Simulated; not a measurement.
## Bands by layer and vacuum level of monolayer InSe

Wanted: the bands by layer, the work function or ionisation potential, and valence spectra of monolayer InSe.

What experiments report for this system:
- Spin–orbit splitting, v1 (±3/2) to v1 (±1/2) splitting at Gamma: 400 meV (micro-ARPES; exfoliated monolayer under graphene; 100 K; Graphene-covered monolayer; splitting between valence subbands, may include more than pure spin-orbit coupling; large uncertainty). “Indirect to direct gap crossover in two-dimensional InSe revealed by ARPES”, 2019, arxiv:1901.06943.

Program: an electronic-structure code. Level of theory: DFT, PBEsol, plane-wave PAW, default files, scalar-relativistic, in the first sound run; inputs show where later runs differ. Results are calculated unless marked as measured.

**1. Set-up**

The cell holds 4 atoms: 2 Se and 2 In. Cell: a = 4.000 Å, b = 4.000 Å, c = 20.358 Å, α = 90.0°, β = 90.0°, γ = 120.0°. It derives from InSe. How the cell was made: sheets cut from a layered crystal; 1 sheet. Regions: L1, 1 atom (1 Se); L2, 1 atom (1 In); L3, 1 atom (1 In); rest, 1 atom (1 Se). Vacuum lies along c.

**2. Relaxation**

The cut or typed positions aren't at rest, and spectra shift with geometry, so the relaxation comes first. A dispersion term is on.

File input.yaml:

```yaml
crystal:
  lattice:
    - [4.0, 0.0, 0.0]
    - [-2.0, 3.464101615, 0.0]
    - [0.0, 0.0, 20.357712]
  atoms:
    - { symbol: Se, position: [0.333333333, 0.666666667, 0.631589247] }
    - { symbol: In, position: [0.666666667, 0.333333333, 0.569360054] }
    - { symbol: In, position: [0.666666667, 0.333333333, 0.43080578] }
    - { symbol: Se, position: [0.333333333, 0.666666667, 0.368410753] }
kpoints:
  mp_grid: { grid: [6, 6, 1] }
scf:
  occupations: { method: fermi_dirac, width: 0.02 }
  n_extra_bands: 8
hamiltonian:
  xc: pbesol
  pseudopotentials: { kind: paw }
  dispersion: d3bj
output:
  forces: true
  write_potential: true
  volumetric_format: []
relax:
  f_tol: 0.03
  max_steps: 45
```

Started as:

```console
> dft run input.yaml --threads 4 --pin off --max-ram 10240MiB --backend cpu --events-out ev --progress --plain --runs-dir out
```

Numbers of over 12 decimals in the logs are rounded to 6 here.

Log:

```text
scf.n_extra_bands = 8 over 29 filled bands (N_el = 58.0): the run solves 37 bands
Engine: dft, aarch64-unknown-linux-gnu
Pseudopotentials: kind: paw
Pseudopotential: Se, paw, valence charge 16, recommended cutoff 420 eV (normal), Se.paw
Pseudopotential: In, paw, valence charge 13, recommended cutoff 420 eV (normal), In.paw
Functional definition: PBEsol
  exchange = pbesol_x
  correlation = pbesol_c
Crystal: 4 atoms, lattice volume = 282.085 Å³
Basis set: ecut = 420 eV, 5553 PW (Γ), exchange–correlation on 54×54×288 points (8 copies of the dense FFT grid, shifted against one another)
Bands: 37, of which v1, the nominal top of the filled ones, is band 29 counted from 1 (28 counted from 0)
Symmetry: 6 space group operations
Space group: P3m1 (ITA 156), of the structure as read, at distance tolerance 6.6e-5 Å
k-points: 7 of 36 (time reversal used)
Non-local potential: Se, projectors of the file, l = 0: 2, l = 1: 2, l = 2: 3, l = 3: 1
Non-local potential: In, projectors of the file, l = 0: 2, l = 1: 2, l = 2: 2, l = 3: 2
PAW form: soft (Blöchl's): semilocal exchange-correlation on the pseudo side does not see the compensation charge
PAW frozen core: Se, regenerated for the run's functional, and the local potential with it (the file was generated under x = pbe(κ = 0.804, μ = 0.219515), c = pbe(β = 0.066725))
PAW frozen core: In, regenerated for the run's functional, and the local potential with it (the file was generated under x = pbe(κ = 0.804, μ = 0.219515), c = pbe(β = 0.066725))
PAW one-centre angular grid: Se, 590 points (default); XC on 64 Gauss nodes
PAW one-centre angular grid: In, 590 points (default); XC on 64 Gauss nodes
Initial density: superposition of atomic densities (neutral atoms: chi_scale 0, normalization atom), corrected by the library's trained network
Initial wavefunctions: pseudopotential atomic-orbital guess
Functional: x = pbesol(κ = 0.804, μ = 0.123457), c = pbesol(β = 0.046)
SCF iter   1: F=—  HF=-21901.928231 eV  |F-HF|=—  |Δ(HF+E_count)|=         —  Δρ=3.04e-3  dr2=6.51e-2  ethr=1.77e-3  ⟨swp⟩=8.0  Hψ=1243  notcnv=0
preconditioner: auto → Resta (q_TF=auto, 2.096 Å⁻¹)  ε∞=1.9  [insulator: Δε(μ)=1.574 eV  Ē_g=14.481 eV  σ=0.020 eV  W_gap=1.00  n_scr=54 (ndim 8)  ℏωp=13.6 eV  f_vac=0.584  D(μ)=0.00/eV (n_scr^D=0)  ε∞_Penn≈1.9  vacuum switching on, ρ_ref=1.5e-2 e/Å³]
SCF iter   2: F=—  HF=-21901.917529 eV  |F-HF|=—  |Δ(HF+E_count)|=   1.07e-2  Δρ=1.22e-3  dr2=1.65e-2  ethr=1.12e-4  ⟨swp⟩=3.0  Hψ=415  notcnv=0  defer=18
SCF iter   3: F=—  HF=-21901.914896 eV  |F-HF|=—  |Δ(HF+E_count)|=   2.63e-3  Δρ=5.47e-4  dr2=1.05e-3  ethr=2.84e-5  ⟨swp⟩=3.0  Hψ=335  notcnv=0  defer=18
SCF iter   4: F=—  HF=-21901.915010 eV  |F-HF|=—  |Δ(HF+E_count)|=   1.14e-4  Δρ=1.92e-4  dr2=1.03e-4  ethr=1.81e-6  ⟨swp⟩=2.3  Hψ=384  notcnv=0  defer=18
SCF iter   5: F=—  HF=-21901.915069 eV  |F-HF|=—  |Δ(HF+E_count)|=   5.90e-5  Δρ=7.37e-5  dr2=1.00e-4  ethr=1.78e-7  ⟨swp⟩=2.0  Hψ=380  notcnv=0  defer=18
SCF iter   6: F=-21901.915043 eV  HF=-21901.915060 eV  |F-HF|=1.70e-5  |Δ(HF+E_count)|=   8.95e-6  Δρ=3.29e-5  dr2=1.98e-5  ethr=3.88e-8  ⟨swp⟩=10.1  Hψ=2088  notcnv=0
SCF 1 converged in 6 iterations: F = -21901.915043 eV  dr2 = 1.98e-5
  greatest PAW one-centre occupation: 1.000 electrons in one spin orbital (limit 2), on the Se atom at site 0 (counted from 0), in its partial waves of l = 2
relax step   1: F+E_penalty+E_count = -21901.91504272 eV  Δ(F+E_penalty+E_count) = +0.000e0 eV  max|allowed force component| = 3.433e-1 eV/Å  Δτ_max = 0.0000 Å  (6 SCF iters, dr2 threshold 2.25e-5 eV, accepted)
Initial density: handed on by an earlier stage of this run
Initial wavefunctions: those handed on with the density
iter 1 solved again at ethr=6.33e-5 eV; its pass at ethr=3.10e-3 eV (dr2=3.67e-2 eV) is discarded
SCF iter   1: F=—  HF=-21901.800907 eV  |F-HF|=—  |Δ(HF+E_count)|=         —  Δρ=4.88e-3  dr2=3.69e-2  ethr=6.33e-5  ⟨swp⟩=2.0  Hψ=1196  notcnv=0  defer=21
preconditioner: auto → Resta (q_TF=auto, 2.096 Å⁻¹)  ε∞=1.9  [insulator: Δε(μ)=1.726 eV  Ē_g=14.643 eV  σ=0.020 eV  W_gap=1.00  n_scr=54 (ndim 8)  ℏωp=13.6 eV  f_vac=0.596  D(μ)=0.00/eV (n_scr^D=0)  ε∞_Penn≈1.9  vacuum switching on, ρ_ref=1.6e-2 e/Å³]
SCF iter   2: F=—  HF=-21901.794929 eV  |F-HF|=—  |Δ(HF+E_count)|=   5.98e-3  Δρ=2.19e-3  dr2=8.99e-3  ethr=6.33e-5  ⟨swp⟩=3.0  Hψ=422  notcnv=0  defer=21
SCF iter   3: F=—  HF=-21901.794317 eV  |F-HF|=—  |Δ(HF+E_count)|=   6.12e-4  Δρ=1.10e-3  dr2=3.43e-3  ethr=1.55e-5  ⟨swp⟩=2.7  Hψ=312  notcnv=0  defer=21
SCF iter   4: F=—  HF=-21901.794135 eV  |F-HF|=—  |Δ(HF+E_count)|=   1.82e-4  Δρ=1.64e-4  dr2=1.32e-4  ethr=5.91e-6  ⟨swp⟩=2.0  Hψ=318  notcnv=0  defer=21
SCF iter   5: F=—  HF=-21901.794137 eV  |F-HF|=—  |Δ(HF+E_count)|=   1.53e-6  Δρ=7.14e-5  dr2=6.59e-5  ethr=2.27e-7  ⟨swp⟩=2.0  Hψ=427  notcnv=0  defer=21
SCF iter   6: F=—  HF=-21901.794131 eV  |F-HF|=—  |Δ(HF+E_count)|=   6.02e-6  Δρ=4.00e-5  dr2=1.21e-5  ethr=1.14e-7  ⟨swp⟩=2.0  Hψ=264  notcnv=0  defer=21
SCF iter   7: F=-21901.794131 eV  HF=-21901.794131 eV  |F-HF|=3.53e-7  |Δ(HF+E_count)|=   7.26e-8  Δρ=1.56e-5  dr2=1.09e-6  ethr=1.27e-8  ⟨swp⟩=10.7  Hψ=2240  notcnv=0
SCF 2 converged in 7 iterations: F = -21901.794131 eV  dr2 = 1.09e-6
  greatest PAW one-centre occupation: 1.000 electrons in one spin orbital (limit 2), on the Se atom at site 3 (counted from 0), in its partial waves of l = 2
relax step   2: F+E_penalty+E_count = -21901.79413052 eV  Δ(F+E_penalty+E_count) = +1.209e-1 eV  max|allowed force component| = 1.517e0 eV/Å  Δτ_max = 0.1312 Å  (7 SCF iters, dr2 threshold 7.37e-6 eV, rejected (line search))
SCF iter   1: F=—  HF=-21901.923670 eV  |F-HF|=—  |Δ(HF+E_count)|=         —  Δρ=3.09e-3  dr2=1.60e-2  ethr=2.34e-4  ⟨swp⟩=5.4  Hψ=800  notcnv=0  defer=18
preconditioner: auto → Resta (q_TF=auto, 2.096 Å⁻¹)  ε∞=1.9  [insulator: Δε(μ)=1.648 eV  Ē_g=14.564 eV  σ=0.020 eV  W_gap=1.00  n_scr=54 (ndim 8)  ℏωp=13.6 eV  f_vac=0.587  D(μ)=0.00/eV (n_scr^D=0)  ε∞_Penn≈1.9  vacuum switching on, ρ_ref=1.5e-2 e/Å³]
SCF iter   2: F=—  HF=-21901.920810 eV  |F-HF|=—  |Δ(HF+E_count)|=   2.86e-3  Δρ=1.31e-3  dr2=3.68e-3  ethr=2.75e-5  ⟨swp⟩=3.0  Hψ=504  notcnv=0  defer=20
SCF iter   3: F=—  HF=-21901.920543 eV  |F-HF|=—  |Δ(HF+E_count)|=   2.68e-4  Δρ=6.98e-4  dr2=1.43e-3  ethr=6.35e-6  ⟨swp⟩=2.1  Hψ=325  notcnv=0  defer=20
SCF iter   4: F=—  HF=-21901.920434 eV  |F-HF|=—  |Δ(HF+E_count)|=   1.09e-4  Δρ=1.31e-4  dr2=1.02e-4  ethr=2.47e-6  ⟨swp⟩=2.0  Hψ=282  notcnv=0  defer=20
SCF iter   5: F=—  HF=-21901.920445 eV  |F-HF|=—  |Δ(HF+E_count)|=   1.12e-5  Δρ=7.14e-5  dr2=1.03e-4  ethr=1.75e-7  ⟨swp⟩=2.9  Hψ=441  notcnv=0  defer=20
SCF iter   6: F=—  HF=-21901.920430 eV  |F-HF|=—  |Δ(HF+E_count)|=   1.45e-5  Δρ=3.17e-5  dr2=2.63e-6  ethr=1.75e-7  ⟨swp⟩=1.4  Hψ=242  notcnv=0  defer=20
SCF iter   7: F=—  HF=-21901.920497 eV  |F-HF|=—  |Δ(HF+E_count)|=   6.68e-5  Δρ=6.95e-6  dr2=1.60e-7  ethr=4.53e-9  ⟨swp⟩=3.0  Hψ=436  notcnv=0  defer=20
SCF iter   8: F=-21901.920497 eV  HF=-21901.920497 eV  |F-HF|=8.72e-9  |Δ(HF+E_count)|=   3.76e-8  Δρ=2.19e-6  dr2=1.35e-8  ethr=1.72e-10  ⟨swp⟩=9.6  Hψ=1862  notcnv=0
SCF 3 converged in 8 iterations: F = -21901.920497 eV  dr2 = 1.35e-8
relax step   3: F+E_penalty+E_count = -21901.92049718 eV  Δ(F+E_penalty+E_count) = -5.454e-3 eV  max|allowed force component| = 2.706e-1 eV/Å  Δτ_max = 0.0540 Å  (8 SCF iters, accepted)
[...]
relax step   4: F+E_penalty+E_count = -21901.92567923 eV  Δ(F+E_penalty+E_count) = -5.182e-3 eV  max|allowed force component| = 1.282e-2 eV/Å  Δτ_max = 0.0199 Å  (6 SCF iters, dr2 threshold 4.57e-6 eV, accepted)
iter 1 solved again at ethr=4.65e-10 eV; its pass at ethr=3.10e-3 eV (dr2=2.70e-7 eV) is discarded
SCF iter   1: F=—  HF=-21901.925674 eV  |F-HF|=—  |Δ(HF+E_count)|=         —  Δρ=7.05e-6  dr2=2.70e-7  ethr=4.65e-10  ⟨swp⟩=1.0  Hψ=686  notcnv=0  defer=18
preconditioner: auto → Resta (q_TF=auto, 2.096 Å⁻¹)  ε∞=1.9  [insulator: Δε(μ)=1.618 eV  Ē_g=14.535 eV  σ=0.020 eV  W_gap=1.00  n_scr=54 (ndim 8)  ℏωp=13.6 eV  f_vac=0.586  D(μ)=0.00/eV (n_scr^D=0)  ε∞_Penn≈1.9  vacuum switching on, ρ_ref=1.5e-2 e/Å³]
SCF iter   2: F=—  HF=-21901.925679 eV  |F-HF|=—  |Δ(HF+E_count)|=   5.06e-6  Δρ=4.46e-6  dr2=1.92e-7  ethr=4.65e-10  ⟨swp⟩=2.0  Hψ=272  notcnv=0  defer=18
SCF iter   3: F=-21901.925679 eV  HF=-21901.925679 eV  |F-HF|=8.55e-9  |Δ(HF+E_count)|=   8.43e-9  Δρ=2.91e-6  dr2=4.75e-8  ethr=1.72e-10  ⟨swp⟩=7.9  Hψ=1613  notcnv=0
SCF 5 converged in 3 iterations: F = -21901.925679 eV  dr2 = 4.75e-8
relax step   5: F+E_penalty+E_count = -21901.92567936 eV  Δ(F+E_penalty+E_count) = -1.214e-7 eV  max|allowed force component| = 1.297e-2 eV/Å  Δτ_max = 0.0000 Å  (3 SCF iters, accepted)
NSCF: frozen V_eff on 7 k-points
the band table was solved once a step of the walk had ended and its energy, with any forces and stress, was formed, with the checks that follow a solve (1405 applications of the Hamiltonian). They found nothing against the state; the energy, forces and stress were not computed again (output.eigenvalues in the input reference)
WARN: The output density's exchange-correlation potential varies sharply where the density is thin. Do not read a vacuum level from v_tot or v_xc, or from such a field of the output density. On a cell that repeats whose density bears no net charge and no dipole along the vacuum's axis use v_es (v_loc + v_h of the components); under efield.dipole_correction with no amplitude use v_es + v_field, which holds any externa [...]
SCF converged after 3 iterations
Free energy (F): -21901.925679 eV
Harris-Foulkes:  -21901.925679 eV  (|F-HF|=8.55e-9)
Internal energy: -21901.925679 eV  (E = F + TS)
E sigma→0 (E₀):  -21901.925679 eV
Fermi energy:    -0.025232 eV
--- Per-component energies (eV) ---
  E_band       = -1339.853726
  E_kinetic    = 723.546011
  E_local      = -36775.602882  (includes V_loc(G=0)·N_el)
  E_nonlocal   = -448.542004
  E_hartree    = 17863.080712
  E_xc         = -632.879036
  E_vxc        = -394.925516  (∫ρ·V_xc dr)
  E_paw        = -11904.107785  (= ΣΔE_a)
  E_vpaw       = -170.486598  (= ΣTr[D̂ρ^β])
  E_aug_tail   = -0.001153  (compensation charges beyond the density's cutoff)
  E_ewald      = 9270.910749
  E_disp       = -0.818996  (pairwise vdW)
  E_core_change = 2.488706  (= ΣΔE_core)
  E_smearing   = -0.000000  (= −TS)
  E_closure    = 0.000000  (closes the sum)
  Σ components = -21901.925679   (vs F -21901.925679, Δ=0.00e0)
--- Forces (eV/Å), atoms counted from 1 ---
  atom   1  Se     0.00000000    -0.00000000     0.00183292
  atom   2  In     0.00000000     0.00000000     0.01297730
  atom   3  In    -0.00000000     0.00000000    -0.00865806
  atom   4  Se     0.00000000    -0.00000000    -0.00612431
  max |Σ_I F_I| component: 2.78e-5 eV/Å
--- Band table (eV; the first three rows and the last of 7) ---
  k-point 0: bands = [... 25 lower, -1.3517, -1.2693, -1.2693, -0.9269, 0.7660, 1.9175, 4.1836, 4.1836, ... 4 higher]
  k-point 1: bands = [... 25 lower, -2.3353, -1.6751, -1.5547, -0.8524, 1.7453, 2.5851, 3.5458, 4.4151, ... 4 higher]
  k-point 2: bands = [... 25 lower, -2.6110, -2.2133, -2.0378, -1.2155, 1.5829, 1.8391, 3.6717, 3.9469, ... 4 higher]
  k-point 6: bands = [... 25 lower, -3.7354, -2.6614, -2.1626, -1.9846, 1.6545, 2.3935, 3.1999, 4.2072, ... 4 higher]
--- Relaxed structure (5 steps of the walk, 4 accepted, 0 SCFs on fresh bases) ---
  F+E_penalty+E_count = -21901.92567936 eV   max|allowed force component| = 1.297e-2 eV/Å
  atoms:
    - { symbol: Se, position: [0.333333, 0.666667, 0.630163] }
    - { symbol: In, position: [0.666667, 0.333333, 0.567668] }
    - { symbol: In, position: [0.666667, 0.333333, 0.432399] }
    - { symbol: Se, position: [0.333333, 0.666667, 0.369936] }
```

Wall time 7.5 s (4 threads of Arm Neoverse V1, shared host); peak memory 0.58 GiB; 28 s of CPU time.

Relaxation path:

```csv
step,energy less that of the first step (eV),largest force component (eV/Å)
1,0.0000,0.3433
2,0.1209,1.5167
3,-0.0055,0.2706
4,-0.0106,0.0128
5,-0.0106,0.0130
```

Relaxation step 2 was tried and not accepted.

Forces are held to the 6 operations that the run works with; a distortion that breaks them can't arise in this run.

The atoms that moved most (Å):

```csv
atom,dx,dy,dz,length
In2,0.000,0.000,-0.034,0.034
In3,0.000,0.000,0.032,0.032
Se4,0.000,0.000,0.031,0.031
Se1,0.000,0.000,-0.029,0.029
```

The relaxed structure:

```cif
data_structure
_symmetry_space_group_name_H-M 'P 1'
_symmetry_Int_Tables_number 1
_cell_length_a 4.0000
_cell_length_b 4.0000
_cell_length_c 20.3577
_cell_angle_alpha 90.000
_cell_angle_beta 90.000
_cell_angle_gamma 120.000
_cell_volume 282.08
loop_
_atom_site_label
_atom_site_type_symbol
_atom_site_fract_x
_atom_site_fract_y
_atom_site_fract_z
_atom_site_occupancy
Se1 Se 0.33333 0.66667 0.63016 1
In2 In 0.66667 0.33333 0.56767 1
In3 In 0.66667 0.33333 0.43240 1
Se4 Se 0.33333 0.66667 0.36994 1
```

This step gave:

```
free energy                                                         : -21901.9257 eV
Fermi energy                                                        : -0.02523 eV
symmetry operations                                                 : 6
gap on the k-mesh                                                   : 1.618 eV
ionisation potential, upper face                                    : 5.981 eV
upper vacuum level less the lowest empty level (Kohn–Sham affinity) : 4.362 eV
ionisation potential, lower face                                    : 5.981 eV
```

The relaxation ends 2.7 meV an atom lower, with a largest force component of 0.013 eV/Å.

**3. Bands by layer**

The main run: bands along the zone's path, the projected DOS and the planar potential.

File input.yaml:

```yaml
crystal:
  lattice:
    - [3.9999999999, 0.0, 0.0]
    - [-2.0, 3.4641016151, 0.0]
    - [0.0, 0.0, 20.357712]
  atoms:
    - { symbol: Se, position: [0.3333333333, 0.6666666667, 0.6301632062] }
    - { symbol: In, position: [0.6666666667, 0.3333333333, 0.5676681333] }
    - { symbol: In, position: [0.6666666667, 0.3333333333, 0.4323986736] }
    - { symbol: Se, position: [0.3333333333, 0.6666666667, 0.3699358209] }
kpoints:
  mp_grid: { grid: [6, 6, 1] }
scf:
  occupations: { method: fermi_dirac, width: 0.02 }
  n_extra_bands: 8
hamiltonian:
  xc: pbesol
  pseudopotentials: { kind: paw }
output:
  forces: true
  write_potential: true
  volumetric_format: []
  efg: { contact_densities: true }
  dos:
    projected: true
    de: 0.05
    e_range: [-30, 12]
    method: { smearing: { sigma: 0.12, scheme: gaussian } }
  eigenstates:
    kpoints:
      - [0.33333333, 0.33333333, 0.0]
      - [0.31666667, 0.31666667, 0.0]
      - [0.3, 0.3, 0.0]
      - [0.28333333, 0.28333333, 0.0]
      - [0.26666667, 0.26666667, 0.0]
      - [0.25, 0.25, 0.0]
      # [... 40 more points ...]
      - [0.36666667, 0.26666667, 0.0]
      - [0.35, 0.3, 0.0]
    e_range: [-8.0, 6.0]
    unfold:
      supercell_matrix: [[1, 0, 0], [0, 1, 0], [0, 0, 1]]
      layers:
        axis: 3
        edges: [0.17345, 0.435758, 0.435858, 0.564046, 0.564146, 0.826649]
```

Log:

```text
Warning: the atoms were moved onto the symmetric positions of the space group found under crystal.symmetry.tolerance 1.0e-5 (fractional; no operation is sought that the atoms, as they stand in a round, miss by more than twice it, and no atom is moved by as much as it), and the run uses the moved positions. Before a round's move an operation carried an atom to 3.28e-4 Å from where it should land, the largest such dist [...]
[...]
In: output.efg is read without spin–orbit coupling, which moves field gradients at and beside such atoms by some per cent and up to a factor of two; PAW files take it under magnetization.noncollinear and magnetization.spin_orbit
[...]
Crystal: 4 atoms, lattice volume = 282.085 Å³
Basis set: ecut = 420 eV, 5553 PW (Γ), exchange–correlation on 54×54×288 points (8 copies of the dense FFT grid, shifted against one another)
Bands: 37, of which v1, the nominal top of the filled ones, is band 29 counted from 1 (28 counted from 0)
Symmetry: 12 space group operations
[...]
k-points: 7 of 36 (time reversal used)
[...]
SCF iter   1: F=—  HF=-21901.118922 eV  |F-HF|=—  |Δ(HF+E_count)|=         —  Δρ=3.00e-3  dr2=5.90e-2  ethr=1.77e-3  ⟨swp⟩=8.0  Hψ=1242  notcnv=0
[...]
SCF iter   7: F=-21901.106684 eV  HF=-21901.106684 eV  |F-HF|=1.73e-8  |Δ(HF+E_count)|=   3.32e-7  Δρ=3.06e-6  dr2=3.51e-8  ethr=1.72e-10  ⟨swp⟩=17.3  Hψ=2158  notcnv=0
SCF 1 converged in 7 iterations: F = -21901.106684 eV  dr2 = 3.51e-8
[...]
NSCF: frozen V_eff on 48 k-points
WARN: The input density's exchange-correlation potential varies sharply where the density is thin. Do not read a vacuum level from v_tot or v_xc, or from such a field of the output density. On a cell that repeats whose density bears no net charge and no dipole along the vacuum's axis use v_es (v_loc + v_h of the components); under efield.dipole_correction with no amplitude use v_es + v_field, which holds any external [...]
SCF converged after 7 iterations
Free energy (F): -21901.106684 eV
[...]
Internal energy: -21901.106684 eV  (E = F + TS)
E sigma→0 (E₀):  -21901.106684 eV
Fermi energy:    -0.025234 eV
[...]
--- Forces (eV/Å), atoms counted from 1 ---
  atom   1  Se    -0.00000000    -0.00000000     0.06279018
  atom   2  In     0.00000000     0.00000000     0.04518994
  atom   3  In     0.00000000     0.00000000    -0.04518994
  atom   4  Se    -0.00000000    -0.00000000    -0.06279018
  max |Σ_I F_I| component: 9.25e-18 eV/Å
--- PAW observables at the nuclei: V_zz in 10²¹ V/m², potentials from the cell's mean, atoms counted from 1 ---
  atom   1  Se V_zz =    -7.551102   η = 0.0000   by run symmetry: allowed
            electrostatic potential = -4701.460913 V   contact ρ = 262402.075608 e/Å³
  atom   2  In V_zz =   -11.575148   η = 0.0000   by run symmetry: allowed
            electrostatic potential = -7927.479278 V   contact ρ = 1131364.739261 e/Å³
  atom   3  In V_zz =   -11.575148   η = 0.0000   by run symmetry: allowed
            electrostatic potential = -7927.479278 V   contact ρ = 1131364.739261 e/Å³
  atom   4  Se V_zz =    -7.551102   η = 0.0000   by run symmetry: allowed
            electrostatic potential = -4701.460913 V   contact ρ = 262402.075608 e/Å³
--- Band table (eV; the first three rows and the last of 7) ---
  k-point 0: bands = [... 25 lower, -1.3517, -1.2693, -1.2693, -0.9269, 0.7660, 1.9176, 4.1836, 4.1836, ... 4 higher]
  k-point 1: bands = [... 25 lower, -2.3353, -1.6750, -1.5547, -0.8524, 1.7453, 2.5851, 3.5459, 4.4151, ... 4 higher]
  k-point 2: bands = [... 25 lower, -2.6110, -2.2133, -2.0378, -1.2156, 1.5829, 1.8392, 3.6717, 3.9469, ... 4 higher]
  k-point 6: bands = [... 25 lower, -3.7354, -2.6614, -2.1626, -1.9847, 1.6545, 2.3935, 3.1999, 4.2072, ... 4 higher]
```

It took 13 s on 4 threads; peak memory 0.74 GiB.

Reading the cycles: dr2 is the Hartree energy of the density residual (eV), the measure of convergence; HF is the Harris–Foulkes estimate of the energy, which meets the free energy F at convergence.

Numbers from this step:

| Item | Value |
| --- | --- |
| free energy | -21901.1067 eV |
| symmetry operations | 12 |
| zero of energy | valence-band maximum |
| share of occupied states in no projected shell | 0.003 of the occupied states in the window |

[end of part 1 of 3]

[Logs are printed without paths, hosts, clocks, repeated set-up lines and the standing remarks that a program may print on its own settings, such as how far it seeks lower states.]

[Hosts, paths, dates, database ids (printed as entryN), source tags and the programs' standing remarks are cut or masked in the printed files.]

[Maps of the electrostatic potential energy from the program leave out the sawtooth potential of an applied field or a dipole correction, so their vacuum need not be flat; work functions include it.]
